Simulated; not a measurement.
# Charge state +3 of Ga_i (6-fold void) in Ga2O3 (R-3c)

One charge state (+3) of a self-interstitial in Ga2O3 (R-3c), run in a cell of 80 host atoms with 1 Ga put in.

Main program and level: unnamed code; plane-wave PAW DFT, PBEsol and r2SCAN; relaxation and single points of a defect supercell at fixed charge in a uniform background.

## 1. Set-up

The cell holds 81 atoms: 33 Ga and 48 O. Cell: a = 10.665 Å, b = 10.665 Å, c = 10.665 Å, α = 55.9°, β = 55.9°, γ = 55.9°. It derives from Ga2O3 (space group R-3c). Nearest the centre at fractional (0.011, 0.009, 0.480): Ga81 at 0.00 Å, Ga61 at 1.95 Å, Ga13 at 1.95 Å, O49 at 1.95 Å, O6 at 1.95 Å, O55 at 2.08 Å, O28 at 2.08 Å, O80 at 2.21 Å. The cell carries charge +3.

Coordinates:

```xyz
81
Lattice="5.0010 2.8873 8.9658 -5.0010 2.8873 8.9658 0.0000 -5.7747 8.9658" Properties=species:S:1:pos:R:3 pbc="T T T"
Ga    0.0000    0.0000   11.5084
Ga    0.0000    0.0000    8.6647
Ga    0.0000    0.0000    1.9403
Ga    0.0000    0.0000    4.7840
O     0.7571    1.5760    5.6036
O     0.9863   -1.4437    5.6036
O    -1.7434   -0.1323    5.6036
O    -0.7571   -1.5760    7.8451
O     1.7434    0.1323    7.8451
O    -0.9863    1.4437    7.8451
Ga    0.0000   -2.8873   15.9913
Ga    0.0000   -2.8873   13.1476
Ga    0.0000   -2.8873    6.4232
Ga    0.0000   -2.8873    9.2670
O     0.7571   -1.3114   10.0866
O     0.9863   -4.3310   10.0866
O    -1.7434   -3.0197   10.0866
O    -0.7571   -4.4633   12.3280
O     1.7434   -2.7550   12.3280
O    -0.9863   -1.4437   12.3280
Ga   -2.5005    1.4437   15.9913
Ga   -2.5005    1.4437   13.1476
Ga   -2.5005    1.4437    6.4232
Ga   -2.5005    1.4437    9.2670
O    -1.7434    3.0197   10.0866
O    -1.5142    0.0000   10.0866
O    -4.2439    1.3114   10.0866
O    -3.2576   -0.1323   12.3280
O    -0.7571    1.5760   12.3280
O    -3.4868    2.8873   12.3280
Ga   -2.5005   -1.4437   20.4742
Ga   -2.5005   -1.4437   17.6305
Ga   -2.5005   -1.4437   10.9061
Ga   -2.5005   -1.4437   13.7499
O    -1.7434    0.1323   14.5695
O    -1.5142   -2.8873   14.5695
O    -4.2439   -1.5760   14.5695
O    -3.2576   -3.0197   16.8109
O    -0.7571   -1.3114   16.8109
O    -3.4868    0.0000   16.8109
Ga    2.5005    1.4437   15.9913
Ga    2.5005    1.4437   13.1476
Ga    2.5005    1.4437    6.4232
Ga    2.5005    1.4437    9.2670
O     3.2576    3.0197   10.0866
O     3.4868    0.0000   10.0866
O     0.7571    1.3114   10.0866
O     1.7434   -0.1323   12.3280
O     4.2439    1.5760   12.3280
O     1.5142    2.8873   12.3280
Ga    2.5005   -1.4437   20.4742
Ga    2.5005   -1.4437   17.6305
Ga    2.5005   -1.4437   10.9061
Ga    2.5005   -1.4437   13.7499
O     3.2576    0.1323   14.5695
O     3.4868   -2.8873   14.5695
O     0.7571   -1.5760   14.5695
O     1.7434   -3.0197   16.8109
O     4.2439   -1.3114   16.8109
O     1.5142    0.0000   16.8109
Ga    0.0000    2.8873   20.4742
Ga    0.0000    2.8873   17.6305
Ga    0.0000    2.8873   10.9061
Ga    0.0000    2.8873   13.7499
O     0.7571    4.4633   14.5695
O     0.9863    1.4437   14.5695
O    -1.7434    2.7550   14.5695
O    -0.7571    1.3114   16.8109
O     1.7434    3.0197   16.8109
O    -0.9863    4.3310   16.8109
Ga    0.0000    0.0000   24.9572
Ga    0.0000    0.0000   22.1134
Ga    0.0000    0.0000   15.3891
Ga    0.0000    0.0000   18.2328
O     0.7571    1.5760   19.0524
O     0.9863   -1.4437   19.0524
O    -1.7434   -0.1323   19.0524
O    -0.7571   -1.5760   21.2938
O     1.7434    0.1323   21.2938
O    -0.9863    1.4437   21.2938
Ga    0.0132   -2.7118    4.4829
```

Known beforehand: the electronic dielectric constant, (4.48, 4.48, 4.34), and the static one, (13.08, 13.08, 18.82), from a response run on this crystal (DFPT, PBEsol) at that run's own cell.

The cell's shortest repeat is 10.0 Å.

## 2. Relaxing the atoms, PBEsol

Each atom starts 0.05 Å or so off its site in a random direction. Forces are taken at one point at (¼, ¼, ¼). The cell holds 3 electrons fewer than the neutral one, with a uniform background that keeps it neutral on the whole.

Input file qp3.relax/input.yaml:

```yaml
crystal:
  lattice:
    - [2.50051634, 1.4436738, 4.48291352]
    - [-2.50051634, 1.4436738, 4.48291352]
    - [0.0, -2.88734754, 4.48291354]
  atoms:
    - { symbol: Ga, position: [0.85572467, 0.85572467, 0.85572467] }
    - { symbol: Ga, position: [0.64427533, 0.64427533, 0.64427533] }
    - { symbol: Ga, position: [0.14427533, 0.14427533, 0.14427533] }
    - { symbol: Ga, position: [0.35572467, 0.35572467, 0.35572467] }
    - { symbol: O, position: [0.75, 0.4472156, 0.0527844] }
    - { symbol: O, position: [0.4472156, 0.0527844, 0.75] }
    - { symbol: O, position: [0.0527844, 0.75, 0.4472156] }
    - { symbol: O, position: [0.25, 0.5527844, 0.9472156] }
    - { symbol: O, position: [0.9472156, 0.25, 0.5527844] }
    - { symbol: O, position: [0.5527844, 0.9472156, 0.25] }
  supercell: [2, 2, 2]
  defects:
    - { interstitial: { symbol: Ga, position: [0.011448, 0.008816, 0.479736] } }
total_charge: 3
basis:
  ecutwfc: 420
  xc_grid: 2
hamiltonian:
  xc: pbesol
  pseudopotentials: { kind: paw, paw: { folder: soft_1 }, xc_functional: pbe }
kpoints:
  mp_grid: { grid: [1, 1, 1], shift: [0.25, 0.25, 0.25] }
scf:
  occupations: { method: fixed }
  max_iter: 80
output:
  forces: true
  charged_corrections:
    epsilon: [4.48, 4.48, 4.34]
    static_epsilon: [13.08, 13.08, 18.82]
relax:
  f_tol: 0.02
  max_steps: 80
  random_displacement: { amplitude: 0.05, seed: 8529 }
checkpoint:
  write: "../qp3.relax.run"
  compress: false
  write_wavefunctions: true
  write_every: 100000
```

Run with:

```sh
dft run input.yaml --threads 4 --pin off --max-ram 15073MiB --backend cpu --events-out ev --progress --plain --runs-dir out
```

Numbers of over 12 decimals in the logs are rounded to 6 here.

Output:

```text
[... repeated set-up lines and file paths are left out, and long positions are rounded to six places ...]
Engine: dft, aarch64-unknown-linux-gnu
Pseudopotentials: kind: paw
Pseudopotential: Ga, paw, valence charge 13, recommended cutoff 420 eV (normal), soft_1/Ga.paw
Pseudopotential: O, paw, valence charge 6, recommended cutoff 420 eV (normal), soft_1/O.paw
Functional definition: PBEsol
  exchange = pbesol_x
  correlation = pbesol_c
Crystal: 81 atoms, lattice volume = 776.784 Å³
Basis set: ecut = 420 eV, 15215 PW (Γ), exchange–correlation on 144×144×144 points (8 copies of the dense FFT grid, shifted against one another)
Bands: 438, of which v1, the nominal top of the filled ones, is band 357 counted from 1 (356 counted from 0)
Symmetry: 1 space group operations
k-points: 1
Non-local potential: Ga, projectors of the file, l = 0: 2, l = 1: 2, l = 2: 3, l = 3: 1
Non-local potential: O, projectors of the file, l = 0: 2, l = 1: 2, l = 2: 1
PAW form: soft (Blöchl's): semilocal exchange-correlation on the pseudo side does not see the compensation charge
PAW frozen core: Ga, regenerated for the run's functional, and the local potential with it (the file was generated under x = pbe(κ = 0.804, μ = 0.219515), c = pbe(β = 0.066725))
PAW frozen core: O, regenerated for the run's functional, and the local potential with it (the file was generated under x = pbe(κ = 0.804, μ = 0.219515), c = pbe(β = 0.066725))
PAW one-centre angular grid: Ga, 590 points (default); XC on 64 Gauss nodes
PAW one-centre angular grid: O, 110 points (default); XC on 64 Gauss nodes
Initial density: superposition of atomic densities (chi_scale 0.1, normalization cell, long waves kept (reshape's long-wave potential 0.40 eV rms))
Initial wavefunctions: pseudopotential atomic-orbital guess
Functional: x = pbesol(κ = 0.804, μ = 0.123457), c = pbesol(β = 0.046)
SCF iter   1: F=—  HF=-150525.108995 eV  |F-HF|=—  |Δ(HF+E_count)|=         —  Δρ=1.35e-1  dr2=6.14e1  ethr=3.10e-3  ⟨swp⟩=5.0  Hψ=1194  notcnv=0  defer=77
preconditioner: auto → Resta (q_TF=auto, 2.690 Å⁻¹)  ε∞=4.4  [insulator: Δε(μ)=1.349 eV  Ē_g=19.201 eV  n_scr=276 (ndim 8)  ℏωp=35.6 eV  f_vac=0.000  ε∞_Penn≈4.4]
SCF iter   2: F=—  HF=-150506.967578 eV  |F-HF|=—  |Δ(HF+E_count)|=    1.81e1  Δρ=6.03e-2  dr2=1.31e1  ethr=3.10e-3  ⟨swp⟩=2.0  Hψ=830  notcnv=0  defer=78
SCF iter   3: F=—  HF=-150500.996643 eV  |F-HF|=—  |Δ(HF+E_count)|=    5.97e0  Δρ=1.83e-2  dr2=1.86e0  ethr=1.84e-3  ⟨swp⟩=2.0  Hψ=720  notcnv=0  defer=78
SCF iter   4: F=—  HF=-150500.091711 eV  |F-HF|=—  |Δ(HF+E_count)|=   9.05e-1  Δρ=5.12e-3  dr2=1.70e-1  ethr=2.61e-4  ⟨swp⟩=3.0  Hψ=721  notcnv=0  defer=79
SCF iter   5: F=—  HF=-150500.225584 eV  |F-HF|=—  |Δ(HF+E_count)|=   1.34e-1  Δρ=3.33e-3  dr2=5.97e-2  ethr=2.38e-5  ⟨swp⟩=3.0  Hψ=723  notcnv=0  defer=79
SCF iter   6: F=—  HF=-150500.231785 eV  |F-HF|=—  |Δ(HF+E_count)|=   6.20e-3  Δρ=9.59e-4  dr2=5.86e-3  ethr=8.37e-6  ⟨swp⟩=3.0  Hψ=837  notcnv=0  defer=79
SCF iter   7: F=—  HF=-150500.231352 eV  |F-HF|=—  |Δ(HF+E_count)|=   4.32e-4  Δρ=4.84e-4  dr2=1.58e-3  ethr=8.20e-7  ⟨swp⟩=2.0  Hψ=722  notcnv=0  defer=79
SCF iter   8: F=—  HF=-150500.231639 eV  |F-HF|=—  |Δ(HF+E_count)|=   2.87e-4  Δρ=1.26e-4  dr2=1.14e-4  ethr=2.21e-7  ⟨swp⟩=2.0  Hψ=722  notcnv=0  defer=79
SCF iter   9: F=—  HF=-150500.231688 eV  |F-HF|=—  |Δ(HF+E_count)|=   4.85e-5  Δρ=6.05e-5  dr2=2.34e-5  ethr=1.60e-8  ⟨swp⟩=2.0  Hψ=720  notcnv=0  defer=79
SCF iter  10: F=-150500.231690 eV  HF=-150500.231688 eV  |F-HF|=1.57e-6  |Δ(HF+E_count)|=   1.89e-7  Δρ=1.76e-5  dr2=2.24e-6  ethr=1.40e-9  ⟨swp⟩=4.0  Hψ=1445  notcnv=0
SCF 1 converged in 10 iterations: F = -150500.231690 eV  dr2 = 2.24e-6
  greatest PAW one-centre occupation: 0.998 electrons in one spin orbital (limit 2), on the Ga atom at site 80 (counted from 0), in its partial waves of l = 2
relax step   1: F+E_penalty+E_count = -150500.23168950 eV  Δ(F+E_penalty+E_count) = +0.000e0 eV  max|allowed force component| = 1.488e1 eV/Å  Δτ_max = 0.0000 Å  (10 SCF iters, dr2 threshold 1.00e-5 eV, accepted)
[... the SCF cycles and remarks between the steps are left out from here to the last step ...]
relax step   2: F+E_penalty+E_count = -150506.40136568 eV  Δ(F+E_penalty+E_count) = -6.170e0 eV  max|allowed force component| = 6.895e0 eV/Å  Δτ_max = 0.1948 Å  (7 SCF iters, dr2 threshold 1.00e-4 eV, accepted)
relax step   3: F+E_penalty+E_count = -150509.45595511 eV  Δ(F+E_penalty+E_count) = -3.055e0 eV  max|allowed force component| = 1.951e0 eV/Å  Δτ_max = 0.2000 Å  (7 SCF iters, dr2 threshold 1.00e-4 eV, accepted)
relax step   4: F+E_penalty+E_count = -150509.81253516 eV  Δ(F+E_penalty+E_count) = -3.566e-1 eV  max|allowed force component| = 2.715e-2 eV/Å  Δτ_max = 0.1158 Å  (6 SCF iters, dr2 threshold 1.00e-4 eV, accepted)
relax step   5: F+E_penalty+E_count = -150509.81254198 eV  Δ(F+E_penalty+E_count) = -6.821e-6 eV  max|allowed force component| = 2.722e-2 eV/Å  Δτ_max = 0.0000 Å  (4 SCF iters, accepted)
SCF iter   1: F=—  HF=-150509.815586 eV  |F-HF|=—  |Δ(HF+E_count)|=         —  Δρ=1.22e-3  dr2=3.74e-3  ethr=5.46e-6  ⟨swp⟩=4.0  Hψ=983  notcnv=0  defer=79
SCF iter   2: F=—  HF=-150509.814478 eV  |F-HF|=—  |Δ(HF+E_count)|=   1.11e-3  Δρ=5.97e-4  dr2=8.91e-4  ethr=5.24e-7  ⟨swp⟩=2.0  Hψ=491  notcnv=0  defer=79
SCF iter   3: F=—  HF=-150509.814319 eV  |F-HF|=—  |Δ(HF+E_count)|=   1.59e-4  Δρ=6.19e-5  dr2=2.34e-5  ethr=1.25e-7  ⟨swp⟩=2.0  Hψ=625  notcnv=0  defer=78
SCF iter   4: F=—  HF=-150509.813530 eV  |F-HF|=—  |Δ(HF+E_count)|=   7.89e-4  Δρ=4.67e-5  dr2=1.27e-5  ethr=3.27e-9  ⟨swp⟩=2.0  Hψ=721  notcnv=0  defer=74
SCF iter   5: F=—  HF=-150509.813527 eV  |F-HF|=—  |Δ(HF+E_count)|=   2.06e-6  Δρ=6.57e-6  dr2=2.56e-7  ethr=1.77e-9  ⟨swp⟩=2.0  Hψ=720  notcnv=0  defer=74
SCF iter   6: F=—  HF=-150509.813528 eV  |F-HF|=—  |Δ(HF+E_count)|=   4.82e-8  Δρ=4.66e-6  dr2=1.35e-7  ethr=1.40e-11  ⟨swp⟩=4.0  Hψ=1427  notcnv=0
SCF iter   7: F=-150509.813527 eV  HF=-150509.813527 eV  |F-HF|=1.60e-9  |Δ(HF+E_count)|=   2.97e-8  Δρ=9.66e-7  dr2=6.95e-9  ethr=1.40e-11  ⟨swp⟩=4.0  Hψ=1314  notcnv=0
SCF 6 converged in 7 iterations: F = -150509.813527 eV  dr2 = 6.95e-9
relax step   6: F+E_penalty+E_count = -150509.81352750 eV  Δ(F+E_penalty+E_count) = -9.855e-4 eV  max|allowed force component| = 2.445e-3 eV/Å  Δτ_max = 0.0064 Å  (7 SCF iters, accepted)
NSCF: frozen V_eff on 1 k-points
the band table was solved once a step of the walk had ended and its energy, with any forces and stress, was formed, with the checks that follow a solve (1615 applications of the Hamiltonian). They found nothing against the state; [...]
SCF converged after 7 iterations
Free energy (F): -150509.813527 eV
Harris-Foulkes:  -150509.813527 eV  (|F-HF|=1.60e-9)
Internal energy: -150509.813527 eV  (E = F + TS)
E sigma→0 (E₀):  -150509.813527 eV
Fermi energy:    9.097543 eV
--- Per-component energies (eV) ---
  E_band       = 90.193249
  E_kinetic    = 11787.537895
  E_local      = -51949.694477  (includes V_loc(G=0)·N_el)
  E_nonlocal   = -300.951371
  E_hartree    = 31394.007743
  E_xc         = -5405.059690
  E_vxc        = -6138.244397  (∫ρ·V_xc dr)
  E_paw        = -72290.188088  (= ΣΔE_a)
  E_vpaw       = -16096.501212  (= ΣTr[D̂ρ^β])
  E_aug_tail   = 0.030950  (compensation charges beyond the density's cutoff)
  E_ewald      = -63775.668620
  E_core_change = 30.172131  (= ΣΔE_core)
  E_smearing   = -0.000000  (= −TS)
  E_closure    = 0.000000  (closes the sum)
  E_deformation_potential = 56.777106  (in the stress; not in F)
  Σ components = -150509.813527   (vs F -150509.813527, Δ=0.00e0)
--- Forces (eV/Å), atoms counted from 1 ---
  atom   1  Ga     0.00005017     0.00188291    -0.00026817
  atom   2  Ga     0.00030723    -0.00113718     0.00105451
  [... 1 atom left out ...]
  atom   4  Ga    -0.00053105    -0.00033198    -0.00040775
  [... 1 atom left out ...]
  atom   6  O     -0.00052575     0.00069921     0.00149157
  [... 6 atoms left out ...]
  atom  13  Ga     0.00069680    -0.00028782    -0.00183913
  [... 14 atoms left out ...]
  atom  28  O      0.00006901     0.00049991    -0.00097324
  [... 8 atoms left out ...]
  atom  37  O     -0.00141859     0.00067685     0.00161610
  [... 11 atoms left out ...]
  atom  49  O      0.00061822     0.00004715    -0.00179947
  [... 5 atoms left out ...]
  atom  55  O      0.00023231     0.00004271     0.00039293
  [... 5 atoms left out ...]
  atom  61  Ga    -0.00104141     0.00022970     0.00244483
  [... 18 atoms left out ...]
  atom  80  O      0.00075076     0.00085913    -0.00000570
  atom  81  Ga    -0.00008295     0.00145082    -0.00064730
  max |Σ_I F_I| component: 8.12e-6 eV/Å
--- Charged-cell corrections in eV (Makov–Payne, q = +3.000 e, ε = [13.080, 13.080, 18.820]) ---
  F (periodic)     = -150509.813527  (uncorrected; the corrections below are reported, never added to it)
  E_corr1          = +1.377445  (monopole, q²α_M/2ε̄L, of the cell on which ε is isotropic)
  F Makov-Payne    = -150508.436083  (F + E_corr1; no measured alignment; for a localised charge, not one spread in a band: unchecked)
  no potential alignment in this run, which stands beside a crystal: run the host's input off dft write-host-input, and read the two finished runs by dft place-levels (neither reads a slab, a wire or a sheet, whose cell leaves a vacuum)
--- Band table (eV) ---
  k-point 0: bands = ["-9.7728", "-9.3004", "-9.0619", "-8.8688", [... 430 left out ...] "20.8570", "20.9748", "21.0404", "21.0405"]
--- Relaxed structure (6 steps of the walk, 6 accepted, 0 SCFs on fresh bases) ---
  F+E_penalty+E_count = -150509.81352750 eV   max|allowed force component| = 2.445e-3 eV/Å
  atoms:
    - { symbol: Ga, position: [0.429432, 0.428930, 0.427511] }
    - { symbol: Ga, position: [0.324623, 0.324754, 0.320218] }
    [... 1 atom left out ...]
    - { symbol: Ga, position: [0.183820, 0.184039, 0.170086] }
    [... 1 atom left out ...]
    - { symbol: O, position: [0.205564, 0.037812, 0.382813] }
    [... 6 atoms left out ...]
    - { symbol: Ga, position: [0.090131, 0.090650, 0.589711] }
    [... 14 atoms left out ...]
    - { symbol: O, position: [0.116984, 0.795097, 0.462411] }
    [... 8 atoms left out ...]
    - { symbol: O, position: [0.037367, 0.883654, 0.705156] }
    [... 11 atoms left out ...]
    - { symbol: O, position: [0.962860, 0.117444, 0.294232] }
    [... 5 atoms left out ...]
    - { symbol: O, position: [0.883240, 0.206014, 0.536961] }
    [... 5 atoms left out ...]
    - { symbol: Ga, position: [0.910101, 0.910506, 0.409593] }
    [... 18 atoms left out ...]
    - { symbol: O, position: [0.794633, 0.963282, 0.616570] }
    - { symbol: Ga, position: [8.656582130581181e-5, 0.000540, 0.499722] }
```

Run time: 2.2 min. Hardware: 4 threads of Arm Neoverse V1, shared host; peak memory 2.2 GiB; 8.3 min of CPU time.

The steps of the relaxation:

```tsv
step	energy less that of the first step (eV)	largest force component (eV/Å)
1	0.0000	14.8803
2	-6.1697	6.8951
3	-9.2243	1.9511
4	-9.5808	0.0272
5	-9.5809	0.0272
6	-9.5818	0.0024
```

The atoms that moved most (Å, from the sites as typed, ahead of the random displacement, the mean shift of all atoms taken out):

```tsv
atom	dx	dy	dz	length
Ga61	0.000	0.002	-0.482	0.482
Ga13	0.000	0.002	0.482	0.482
Ga62	0.000	0.002	-0.258	0.258
Ga14	0.000	0.003	0.258	0.258
Ga81	-0.013	-0.174	0.000	0.174
O37	0.014	0.162	0.007	0.162
O28	-0.131	0.094	-0.008	0.161
O80	0.145	0.070	-0.008	0.161
```

The largest force component ends at 0.0024 eV/Å, within the tolerance of 0.02 eV/Å. The energy fell by 9.58 eV, counted from the randomly displaced start.

Neighbours of Ga81 at the end:

```tsv
atom	distance (Å)
O37	1.968
O80	1.968
O55	1.968
O28	1.968
O49	1.968
O6	1.968
Ga13	2.422
Ga61	2.422
```

[end of part 1 of 2]

[Logs are printed without paths, hosts, clocks, repeated set-up lines and the standing remarks that a program may print on its own settings, such as how far it seeks lower states.]

[Hosts, paths, dates, database ids (printed as entryN), source tags and the programs' standing remarks are cut or masked in the printed files.]

[A defect's name tells the site on which it was built; relaxed atoms can leave that site.]

[For some hosts the program warned that the k-mesh of the response run may be too coarse for force constants and the static dielectric constant; such warnings are not shown here.]
